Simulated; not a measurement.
Records of electronic-structure calculations.

```xyz
3
Lattice="0.000 2.285 2.285 2.285 0.000 2.285 2.285 2.285 0.000" Properties=species:S:1:pos:R:3 pbc="T T T" subject="The energy per atom of Li2O (Fm-3m)" method="plane-wave PAW DFT, r2SCAN; relaxation of a reference phase for chemical potentials; PAW set soft_1" program="unnamed code" settings="cutoff 500 eV, 10×10×10 k-mesh, smearing width 0.01 eV, PAW set soft 1" cost="1 run, 1.8 s in all on 4 threads of Arm Neoverse V2, shared host (the runs of this entry)" formation_energy_from_li_bcc_and_o_o2_molecule="-1.982 eV/atom" volume_per_atom_start_and_end="8.40 and 7.96 Å³" cell_vectors_at_the_end_lengths="3.232, 3.232, 3.232 Å"
Li    3.428    3.428    3.428
Li    1.143    1.143    1.143
O     0.000    0.000    0.000
```

[Logs are printed without paths, hosts, clocks, repeated set-up lines and the standing remarks that a program may print on its own settings, such as how far it seeks lower states.]

[Hosts, paths, dates, database ids (printed as entryN), source tags and the programs' standing remarks are cut or masked in the printed files.]
